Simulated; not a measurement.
# Optical spectrum of Ba2PF (model structure), level by level

Aim: to see which settings the spectrum of Ba2PF (model structure) depends on, and what each costs. The structure is a model built here, which may or may not match a known phase. It was built so: All N replaced by P in the R-3m structure of Ba2NF. The cell given below was relaxed beforehand with the program.

Calculated with an electronic-structure code; DFT, PBE, plane-wave PAW, default files, scalar-relativistic, independent-particle optical response without local fields.

### 1. The starting structure

It takes space group R-3m (No. 166, trigonal). The conventional cell has a = 4.510 Å, b = 4.510 Å, c = 20.395 Å, α = 90.00°, β = 90.00°, γ = 120.00°. Nearest to Ba lie 3 F at 3.09 Å and 3 P at 3.13 Å. Nearest to P lie 6 Ba at 3.13 Å. Nearest to F lie 6 Ba at 3.09 Å. All N replaced by P in the R-3m structure of Ba2NF. Farther neighbours and most contacts between anions are not listed.

### 2. Spectrum

With the density converged, the vertical transitions are summed over the zone.

input.yaml reads:

```yaml
crystal:
  lattice:
    - [2.2549562619, 1.3018996048, 6.7984488785]
    - [-2.2549562619, 1.3018996048, 6.7984488785]
    - [0.0, -2.6037992097, 6.7984488785]
  atoms:
    - { symbol: Ba, position: [0.2518833611, 0.2518833611, 0.2518833611] }
    - { symbol: Ba, position: [0.7481166389, 0.7481166389, 0.7481166389] }
    - { symbol: P, position: [0.5, 0.5, 0.5] }
    - { symbol: F, position: [0.0, 0.0, 0.0] }
kpoints:
  mp_grid: { grid: [6, 6, 6] }
scf:
  occupations: { method: fixed }
hamiltonian:
  xc: pbe
  pseudopotentials: { kind: paw }
output:
  optics:
    e_range: [0, 40]
    de: 0.05
    sigma: 0.2
    nscf_kmesh: { grid: [8, 8, 8] }
    bands: auto
```

Launch:

```
dft run input.yaml --threads 2 --pin off --max-ram 5120MiB --backend cpu --events-out ev --progress --plain --runs-dir out
```

Numbers of over 12 decimals in the logs are rounded to 6 here.

What it wrote:

```text
[...]
Crystal: 4 atoms, lattice volume = 119.750 Å³
Basis set: ecut = 420 eV, 2345 PW (Γ), FFT grids on a1−a3, a2−a3, a3
Bands: 20, of which v1, the nominal top of the filled ones, is band 16 counted from 1 (15 counted from 0)
[...]
Space group: R-3m (ITA 166), of the structure as read, at distance tolerance 4.9e-5 Å
k-points: 32 of 216
[...]
preconditioner: auto → Resta (q_TF=auto, 2.190 Å⁻¹)  ε∞=3.7  [insulator: Δε(μ)=1.103 eV  Ē_g=10.455 eV  n_scr=22 (ndim 8)  ℏωp=17.3 eV  f_vac=0.000  ε∞_Penn≈3.7]
[...]
SCF 1 converged in 11 iterations: F = -13468.427653 eV  dr2 = 1.81e-12
[...]
SCF converged after 11 iterations
Free energy (F): -13468.427653 eV
[...]
Fermi energy:    6.868842 eV
[...]
(head of the table of spectra)
# eps_inf(xx yy zz) = 7.019935 7.019935 7.188775
# eps_inf_bands = all
# eps_inf_summed_bands(xx yy zz) = 6.999165 6.999165 7.167990
# eps_inf_completed(xx yy zz) = 7.019935 7.019935 7.188775
# k_sum = mesh_cells
# eps2_relative_error = 0.0012
# eps_inf_relative_error = 0.0037
# f_sum_n_eff(xx yy zz) = 26.903088 26.903088 26.932721 of n_electrons = 32.000000
# f_sum_n_eff_momentum_only(xx yy zz) = 24.825478 24.825478 24.778878
# n_bands = 81
# n_bands_set_by = photon_energy
# valid_up_to_ev = 26.906855
# evaluated_top_ev = 57.900000
# all_electron_strengths = true
# band_completion = completed
# lanczos_steps = 10
# wanted_up_to_ev = 25.500000
# change_inside_cells = 0.0004 (estimated)
```

Elapsed: 95 s, on 2 threads of Arm Neoverse V2, shared host; peak memory 1.9 GiB.

This step gave:

| Property | Result |
| --- | --- |
| electronic dielectric constant ε∞, mean over x, y and z (by symmetry where fewer were run) | 7.076 |
| absorption onset, first axis (α over 10⁴ cm⁻¹, or the direct gap if that lies higher) | 1.181 eV |
| main peak of Im epsilon, first axis | 5.082 eV |
| centre of weight of the strongest loss peak in the window | 22.90 eV |
| photocurrent from vertical transitions in a film 500 nm thick on a perfect mirror (two passes), AM1.5G, no front reflection, all carriers collected | 40.67 mA/cm² |
| least direct gap on the mesh | 1.181 eV |
| bands summed | 81 |
| spectra valid up to | 26.91 eV |
| program's estimate of the k-sum error in Im epsilon | 0.12 % |
| electrons in the f-sum | 26.90 |

The Im ε has structure finer than the step of the table below, so its rows give means over 1 eV, whole bins alone (the curve runs from 0 to 26.1 eV). Peaks (eV: height): E ∥ x or y 2.5: 4.85, 5.1: 5.83, 16.6: 2.62; E ∥ z 3.3: 11.1, 4.7: 6.08, 6.5: 5.02, 15.6: 2.96.

The Im ε by photon energy; means over each step:

| photon energy (eV) | E ∥ x or y | E ∥ z |
| --- | --- | --- |
| 1 | 0.856 | 0.198 |
| 2 | 3.83 | 3.16 |
| 3 | 4.55 | 9.29 |
| 4 | 5.16 | 5.48 |
| 5 | 5.62 | 4.69 |
| 6 | 5.32 | 3.95 |
| 7 | 3.38 | 3.06 |
| 8 | 1.76 | 1.51 |
| 9 | 1.22 | 1.08 |
| 10 | 0.974 | 1.05 |
| 11 | 0.815 | 0.836 |
| 12 | 0.943 | 0.942 |
| 13 | 0.632 | 0.620 |
| 14 | 1.37 | 1.45 |
| 15 | 1.66 | 2.25 |
| 16 | 2.03 | 2.46 |
| 17 | 2.23 | 1.89 |
| 18 | 2.12 | 1.78 |
| 19 | 1.78 | 1.65 |
| 20 | 1.16 | 0.974 |
| 21 | 0.842 | 0.903 |
| 22 | 0.369 | 0.475 |
| 23 | 0.282 | 0.315 |
| 24 | 0.318 | 0.372 |
| 25 | 0.220 | 0.246 |

### 3. Norm-conserving files

Norm-conserving potentials need a higher cutoff and treat the core region otherwise than PAW, so they check the potentials.

This step: DFT, PBE, plane waves, norm-conserving files, scalar-relativistic, independent-particle optical response without local fields.

Changes to input.yaml since step 2:

```diff
@@ -16,3 +16,3 @@
   xc: pbe
-  pseudopotentials: { kind: paw }
+  pseudopotentials: { kind: nc }
 output:
```

What it wrote:

```text
[...]
Crystal: 4 atoms, lattice volume = 119.750 Å³
Basis set: ecut = 1320 eV, 13061 PW (Γ), FFT grids on a1−a3, a2−a3, a3
Bands: 20, of which v1, the nominal top of the filled ones, is band 16 counted from 1 (15 counted from 0)
[...]
k-points: 32 of 216
[...]
SCF 1 converged in 13 iterations: F = -2400.394256 eV  dr2 = 1.74e-8
[...]
SCF converged after 13 iterations
Free energy (F): -2400.394256 eV
[...]
Fermi energy:    6.915973 eV
[...]
(head of the table of spectra)
# eps_inf(xx yy zz) = 7.033362 7.033362 7.208350
# eps_inf_bands = all
# eps_inf_summed_bands(xx yy zz) = 7.013552 7.013552 7.188488
# eps_inf_completed(xx yy zz) = 7.033362 7.033362 7.208350
# k_sum = mesh_cells
# eps2_relative_error = 0.0011
# eps_inf_relative_error = 0.0037
# f_sum_n_eff(xx yy zz) = 27.414240 27.414240 27.449692 of n_electrons = 32.000000
# f_sum_n_eff_momentum_only(xx yy zz) = 25.971279 25.971279 25.933241
# n_bands = 81
# n_bands_set_by = photon_energy
# valid_up_to_ev = 26.923034
# evaluated_top_ev = 57.950000
# band_completion = completed
# lanczos_steps = 18
# wanted_up_to_ev = 25.800000
# change_inside_cells = 0.0004 (estimated)
```

Run time: 5.7 min. Hardware: 2 threads; peak memory 3.1 GiB; 11 min of CPU time.

Read-outs, printed or worked out from the files:

```
electronic dielectric constant ε∞, mean over x, y and z (by symmetry where fewer were run)                                                          : 7.092
absorption onset, first axis (α over 10⁴ cm⁻¹, or the direct gap if that lies higher)                                                               : 1.182 eV
main peak of Im epsilon, first axis                                                                                                                 : 5.084 eV
centre of weight of the strongest loss peak in the window                                                                                           : 23.03 eV
photocurrent from vertical transitions in a film 500 nm thick on a perfect mirror (two passes), AM1.5G, no front reflection, all carriers collected : 40.61 mA/cm²
least direct gap on the mesh                                                                                                                        : 1.182 eV
spectra valid up to                                                                                                                                 : 26.92 eV
program's estimate of the k-sum error in Im epsilon                                                                                                 : 0.11 %
electrons in the f-sum                                                                                                                              : 27.41
```

The Im ε, E ∥ x or y has structure finer than the step of the table below, so its rows give means over 0.5 eV, whole bins alone (the curve runs from 0 to 26.1 eV). Peaks (eV: height): base run 2.50: 4.85, 5.10: 5.83, 16.60: 2.62; norm-conserving files 2.50: 4.83, 5.10: 5.85, 16.60: 2.69.

The runs together, line E ∥ x or y. Table of Im ε, E ∥ x or y by photon energy; means over each step:

| photon energy (eV) | base run | norm-conserving files |
| --- | --- | --- |
| 0.5 | 3.4e-4 | 3.3e-4 |
| 1.0 | 0.465 | 0.459 |
| 1.5 | 2.86 | 2.85 |
| 2.0 | 3.72 | 3.72 |
| 2.5 | 4.62 | 4.61 |
| 3.0 | 4.20 | 4.19 |
| 3.5 | 5.30 | 5.30 |
| 4.0 | 5.04 | 5.03 |
| 4.5 | 5.37 | 5.37 |
| 5.0 | 5.75 | 5.76 |
| 5.5 | 5.35 | 5.37 |
| 6.0 | 5.39 | 5.42 |
| 6.5 | 4.92 | 4.95 |
| 7.0 | 3.34 | 3.37 |
| 7.5 | 2.20 | 2.22 |
| 8.0 | 1.79 | 1.80 |
| 8.5 | 1.27 | 1.26 |
| 9.0 | 1.30 | 1.27 |
| 9.5 | 0.956 | 0.925 |
| 10.0 | 0.976 | 0.968 |
| 10.5 | 1.01 | 1.01 |
| 11.0 | 0.732 | 0.736 |
| 11.5 | 0.916 | 0.925 |
| 12.0 | 1.00 | 1.01 |
| 12.5 | 0.719 | 0.725 |
| 13.0 | 0.598 | 0.594 |
| 13.5 | 0.802 | 0.802 |
| 14.0 | 1.36 | 1.38 |
| 14.5 | 1.78 | 1.82 |
| 15.0 | 1.51 | 1.55 |
| 15.5 | 1.93 | 1.97 |
| 16.0 | 1.89 | 1.93 |
| 16.5 | 2.46 | 2.52 |
| 17.0 | 2.26 | 2.33 |
| 17.5 | 1.83 | 1.89 |
| 18.0 | 2.15 | 2.22 |
| 18.5 | 2.23 | 2.31 |
| 19.0 | 1.71 | 1.78 |
| 19.5 | 1.48 | 1.53 |
| 20.0 | 1.11 | 1.15 |
| 20.5 | 1.03 | 1.08 |
| 21.0 | 0.852 | 0.881 |
| 21.5 | 0.567 | 0.577 |
| 22.0 | 0.346 | 0.350 |
| 22.5 | 0.281 | 0.284 |
| 23.0 | 0.270 | 0.274 |
| 23.5 | 0.330 | 0.340 |
| 24.0 | 0.320 | 0.332 |
| 24.5 | 0.267 | 0.277 |
| 25.0 | 0.215 | 0.222 |
| 25.5 | 0.204 | 0.209 |

ε∞ goes from 7.08 to 7.09, the least direct gap stays at 1.18 eV, the onset stays at 1.18 eV and the main peak stays at 5.08 eV, at 3.6 times the base run's time.

### 4. A changed input

In this try the input is made faulty on purpose, to show what that does.

This step: DFT, PBE, plane-wave PAW, default files, scalar-relativistic, independent-particle optical response without local fields.

Changes to input.yaml since step 3:

```diff
@@ -14,5 +14,6 @@
   occupations: { method: fixed }
+  max_iter: 60
 hamiltonian:
   xc: pbe
-  pseudopotentials: { kind: nc }
+  pseudopotentials: { kind: paw }
 output:
@@ -21,3 +22,3 @@
     de: 0.05
-    sigma: 0.2
+    sigma: "0.1 nm"
     nscf_kmesh: { grid: [8, 8, 8] }
```

What it wrote:

```text
Error: YAML parse error: error: line 23 column 12: expected [energy], got [length] (`nm`)
  --> <input>:23:12
   |
21 |     e_range: [0, 40]
22 |     de: 0.05
23 |     sigma: "0.1 nm"
   |            ^ expected [energy], got [length] (`nm`)
24 |     nscf_kmesh: { grid: [8, 8, 8] }
25 |     bands: auto
   |
```

Wall time 0.01 s (2 threads); peak memory 0.1 GiB.

The run ended with an error.

The program's message: “Error: YAML parse error: error: line 23 column 12: expected [energy], got [length] (`nm`)”

The change that led to it: output.optics.sigma = "0.1 nm".

The base run's input doesn't have this fault.

### 5. Functional revpbe

Against step 2, at the same geometry, the functional changes.

This step: DFT, revPBE, plane-wave PAW, default files, scalar-relativistic, independent-particle optical response without local fields.

Changes to input.yaml since step 4:

```diff
@@ -14,5 +14,4 @@
   occupations: { method: fixed }
-  max_iter: 60
 hamiltonian:
-  xc: pbe
+  xc: revpbe
   pseudopotentials: { kind: paw }
@@ -22,3 +21,3 @@
     de: 0.05
-    sigma: "0.1 nm"
+    sigma: 0.2
     nscf_kmesh: { grid: [8, 8, 8] }
```

Total energies of two functionals don't compare.

What it wrote:

```text
[...]
Crystal: 4 atoms, lattice volume = 119.750 Å³
Basis set: ecut = 420 eV, 2345 PW (Γ), FFT grids on a1−a3, a2−a3, a3
Bands: 20, of which v1, the nominal top of the filled ones, is band 16 counted from 1 (15 counted from 0)
[...]
k-points: 32 of 216
[...]
SCF 1 converged in 11 iterations: F = -13485.986890 eV  dr2 = 2.38e-12
[...]
SCF converged after 11 iterations
Free energy (F): -13485.986890 eV
[...]
Fermi energy:    6.970451 eV
[...]
(head of the table of spectra)
# eps_inf(xx yy zz) = 6.719285 6.719285 6.836711
# eps_inf_bands = all
# eps_inf_summed_bands(xx yy zz) = 6.698479 6.698479 6.815901
# eps_inf_completed(xx yy zz) = 6.719285 6.719285 6.836711
# k_sum = mesh_cells
# eps2_relative_error = 0.0012
# eps_inf_relative_error = 0.0037
# f_sum_n_eff(xx yy zz) = 26.908254 26.908254 26.939234 of n_electrons = 32.000000
# f_sum_n_eff_momentum_only(xx yy zz) = 24.811728 24.811728 24.765311
# n_bands = 81
# n_bands_set_by = photon_energy
# valid_up_to_ev = 27.041211
# evaluated_top_ev = 58.000000
# all_electron_strengths = true
# band_completion = completed
# lanczos_steps = 10
# wanted_up_to_ev = 25.750000
# change_inside_cells = 0.0004 (estimated)
```

The job ended after 100 s (2 threads; peak memory 1.9 GiB; 3.3 min of CPU time).

Numbers from this step:

| Quantity | Value |
| --- | --- |
| electronic dielectric constant ε∞, mean over x, y and z (by symmetry where fewer were run) | 6.758 |
| absorption onset, first axis (α over 10⁴ cm⁻¹, or the direct gap if that lies higher) | 1.265 eV |
| main peak of Im epsilon, first axis | 5.186 eV |
| centre of weight of the strongest loss peak in the window | 22.99 eV |
| photocurrent from vertical transitions in a film 500 nm thick on a perfect mirror (two passes), AM1.5G, no front reflection, all carriers collected | 36.77 mA/cm² |
| least direct gap on the mesh | 1.265 eV |
| spectra valid up to | 27.04 eV |
| program's estimate of the k-sum error in Im epsilon | 0.12 % |
| electrons in the f-sum | 26.91 |

The Im ε, E ∥ x or y has structure finer than the step of the table below, so its rows give means over 0.5 eV, whole bins alone (the curve runs from 0 to 26.1 eV). Peaks (eV: height): base run 2.50: 4.85, 5.10: 5.83, 16.60: 2.62; functional revpbe 2.60: 4.63, 5.20: 5.90, 16.70: 2.67.

The runs together, line E ∥ x or y. Im ε, E ∥ x or y against photon energy; means over each step:

| photon energy (eV) | base run | functional revpbe |
| --- | --- | --- |
| 0.5 | 3.4e-4 | 3.9e-5 |
| 1.0 | 0.465 | 0.216 |
| 1.5 | 2.86 | 2.41 |
| 2.0 | 3.72 | 3.29 |
| 2.5 | 4.62 | 4.31 |
| 3.0 | 4.20 | 4.14 |
| 3.5 | 5.30 | 5.05 |
| 4.0 | 5.04 | 5.05 |
| 4.5 | 5.37 | 5.36 |
| 5.0 | 5.75 | 5.79 |
| 5.5 | 5.35 | 5.46 |
| 6.0 | 5.39 | 5.35 |
| 6.5 | 4.92 | 4.94 |
| 7.0 | 3.34 | 3.28 |
| 7.5 | 2.20 | 2.18 |
| 8.0 | 1.79 | 1.87 |
| 8.5 | 1.27 | 1.30 |
| 9.0 | 1.30 | 1.33 |
| 9.5 | 0.956 | 0.959 |
| 10.0 | 0.976 | 0.944 |
| 10.5 | 1.01 | 1.02 |
| 11.0 | 0.732 | 0.736 |
| 11.5 | 0.916 | 0.911 |
| 12.0 | 1.00 | 1.02 |
| 12.5 | 0.719 | 0.728 |
| 13.0 | 0.598 | 0.580 |
| 13.5 | 0.802 | 0.671 |
| 14.0 | 1.36 | 1.17 |
| 14.5 | 1.78 | 1.71 |
| 15.0 | 1.51 | 1.55 |
| 15.5 | 1.93 | 1.80 |
| 16.0 | 1.89 | 1.90 |
| 16.5 | 2.46 | 2.39 |
| 17.0 | 2.26 | 2.46 |
| 17.5 | 1.83 | 1.90 |
| 18.0 | 2.15 | 2.11 |
| 18.5 | 2.23 | 2.32 |
| 19.0 | 1.71 | 1.76 |
| 19.5 | 1.48 | 1.50 |
| 20.0 | 1.11 | 1.14 |
| 20.5 | 1.03 | 1.04 |
| 21.0 | 0.852 | 0.873 |
| 21.5 | 0.567 | 0.601 |
| 22.0 | 0.346 | 0.364 |
| 22.5 | 0.281 | 0.289 |
| 23.0 | 0.270 | 0.271 |
| 23.5 | 0.330 | 0.333 |
| 24.0 | 0.320 | 0.331 |
| 24.5 | 0.267 | 0.280 |
| 25.0 | 0.215 | 0.221 |
| 25.5 | 0.204 | 0.209 |

ε∞ goes from 7.08 to 6.76, the least direct gap goes from 1.18 to 1.26 eV, the onset goes from 1.18 to 1.26 eV and the main peak goes from 5.08 to 5.19 eV, at about the same cost.

### 6. Line width, 0.5 eV

Only the lines' width or shape changes, not the transitions.

This step: DFT, PBE, plane-wave PAW, default files, scalar-relativistic, independent-particle optical response without local fields.

Changes to input.yaml since step 5:

```diff
@@ -15,3 +15,3 @@
 hamiltonian:
-  xc: revpbe
+  xc: pbe
   pseudopotentials: { kind: paw }
@@ -21,3 +21,3 @@
     de: 0.05
-    sigma: 0.2
+    sigma: 0.5
     nscf_kmesh: { grid: [8, 8, 8] }
```

What it wrote:

```text
[...]
Crystal: 4 atoms, lattice volume = 119.750 Å³
Basis set: ecut = 420 eV, 2345 PW (Γ), FFT grids on a1−a3, a2−a3, a3
Bands: 20, of which v1, the nominal top of the filled ones, is band 16 counted from 1 (15 counted from 0)
[...]
k-points: 32 of 216
[...]
SCF 1 converged in 11 iterations: F = -13468.427653 eV  dr2 = 1.81e-12
[...]
SCF converged after 11 iterations
Free energy (F): -13468.427653 eV
[...]
Fermi energy:    6.868842 eV
[...]
(head of the table of spectra)
# eps_inf(xx yy zz) = 7.117000 7.117000 7.257242
# eps_inf_bands = all
# eps_inf_summed_bands(xx yy zz) = 7.099239 7.099239 7.239431
# eps_inf_completed(xx yy zz) = 7.117000 7.117000 7.257242
# k_sum = mesh_cells
# eps2_relative_error = 0.0006
# eps_inf_relative_error = 0.0037
# f_sum_n_eff(xx yy zz) = 27.237015 27.237015 27.253882 of n_electrons = 32.000000
# f_sum_n_eff_momentum_only(xx yy zz) = 25.059355 25.059355 25.005669
# n_bands = 87
# n_bands_set_by = photon_energy
# valid_up_to_ev = 28.113381
# evaluated_top_ev = 61.450000
# all_electron_strengths = true
# band_completion = completed
# lanczos_steps = 8
# wanted_up_to_ev = 25.600000
# change_inside_cells = 0.0002 (estimated)
```

Run time: 1.7 min. Hardware: 2 threads; peak memory 1.9 GiB; 3.4 min of CPU time.

This step gave:

| Item | Value |
| --- | --- |
| electronic dielectric constant ε∞, mean over x, y and z (by symmetry where fewer were run) | 7.164 |
| absorption onset, first axis (α over 10⁴ cm⁻¹, or the direct gap if that lies higher) | 1.181 eV |
| main peak of Im epsilon, first axis | 4.995 eV |
| centre of weight of the strongest loss peak in the window | 22.98 eV |
| photocurrent from vertical transitions in a film 500 nm thick on a perfect mirror (two passes), AM1.5G, no front reflection, all carriers collected | 40.71 mA/cm² |
| least direct gap on the mesh | 1.181 eV |
| bands summed | 87 |
| spectra valid up to | 28.11 eV |
| program's estimate of the k-sum error in Im epsilon | 0.06 % |
| electrons in the f-sum | 27.24 |

The Im ε, E ∥ x or y has structure finer than the step of the table below, so its rows give means over 1 eV, whole bins alone (the curve runs from 0 to 26.1 eV). Peaks (eV: height): base run 2.5: 4.85, 5.1: 5.83, 16.6: 2.62; line width, 0.5 eV 5.0: 5.62, 16.7: 2.36.

The runs together, line E ∥ x or y. The Im ε, E ∥ x or y by photon energy; means over each step:

| photon energy (eV) | base run | line width, 0.5 eV |
| --- | --- | --- |
| 1 | 0.856 | 1.01 |
| 2 | 3.83 | 3.67 |
| 3 | 4.55 | 4.59 |
| 4 | 5.16 | 5.18 |
| 5 | 5.62 | 5.54 |
| 6 | 5.32 | 5.23 |
| 7 | 3.38 | 3.45 |
| 8 | 1.76 | 1.79 |
| 9 | 1.22 | 1.21 |
| 10 | 0.974 | 0.982 |
| 11 | 0.815 | 0.858 |
| 12 | 0.943 | 0.897 |
| 13 | 0.632 | 0.701 |
| 14 | 1.37 | 1.32 |
| 15 | 1.66 | 1.69 |
| 16 | 2.03 | 2.04 |
| 17 | 2.23 | 2.19 |
| 18 | 2.12 | 2.09 |
| 19 | 1.78 | 1.78 |
| 20 | 1.16 | 1.19 |
| 21 | 0.842 | 0.821 |
| 22 | 0.369 | 0.393 |
| 23 | 0.282 | 0.290 |
| 24 | 0.318 | 0.307 |
| 25 | 0.220 | 0.226 |

ε∞ goes from 7.08 to 7.16, the least direct gap stays at 1.18 eV, the onset stays at 1.18 eV and the main peak goes from 5.08 to 4.99 eV, at about the same cost.

### 7. The ladder

Missteps, static runs and runs along another axis are left out of this table.

Times are for 2 threads of Arm Neoverse V2, shared host. Results by setting:

| no. | run | electronic dielectric constant ε∞, mean over x, y and z (by symmetry where fewer were run) | absorption onset, first axis (α over 10⁴ cm⁻¹, or the direct gap if that lies higher) (eV) | main peak of Im epsilon, first axis (eV) | time | memory (GiB) |
| --- | --- | --- | --- | --- | --- | --- |
| 1 | spectrum | 7.076 | 1.181 | 5.082 | 95 s | 1.9 |
| 2 | norm-conserving files | 7.092 | 1.182 | 5.084 | 5.7 min | 3.1 |
| 3 | functional revpbe | 6.758 | 1.265 | 5.186 | 100 s | 1.9 |
| 4 | line width, 0.5 eV | 7.164 | 1.181 | 4.995 | 1.7 min | 1.9 |

### 8. Results

| Item | Value |
| --- | --- |
| electronic dielectric constant ε∞, mean over x, y and z (by symmetry where fewer were run) (independent particles) | 7.08 |
| absorption onset, first axis (α over 10⁴ cm⁻¹, or the direct gap if that lies higher) | 1.18 eV |
| main peak of Im epsilon, first axis | 5.08 eV |
| centre of weight of the strongest loss peak in the window, first axis | 22.9 eV |
| photocurrent from vertical transitions in a film 500 nm thick on a perfect mirror (two passes), AM1.5G, no front reflection, all carriers collected | 40.7 mA/cm² |

**Reading.** ε∞, missteps apart, moves most in “functional revpbe” (-4 %) and “line width, 0.5 eV” (+1 %). It changes by under 1 % in “norm-conserving files”. Lines 0.2 eV wide carry a tail of absorption under the direct gap, past the threshold already at 1.09 eV. Across the runs of step 7 the electronic dielectric constant ε∞, mean over x, y and z (by symmetry where fewer were run) runs from 6.76 (functional revpbe) to 7.16 (line width, 0.5 eV), while the wall time spans a factor of 3.6. Excitons and phonon-assisted transitions are missing, and so are local fields; PBE gaps are as a rule too small, which pulls the onset down and ε∞ up. In the base run ε includes the program's bounded estimate of what the bands above those summed add. Spin-orbit coupling is left out although heavy atoms are present.

[Logs are printed without paths, hosts, clocks, repeated set-up lines and the standing remarks that a program may print on its own settings, such as how far it seeks lower states.]

[Hosts, paths, dates, database ids (printed as entryN), source tags and the programs' standing remarks are cut or masked in the printed files.]
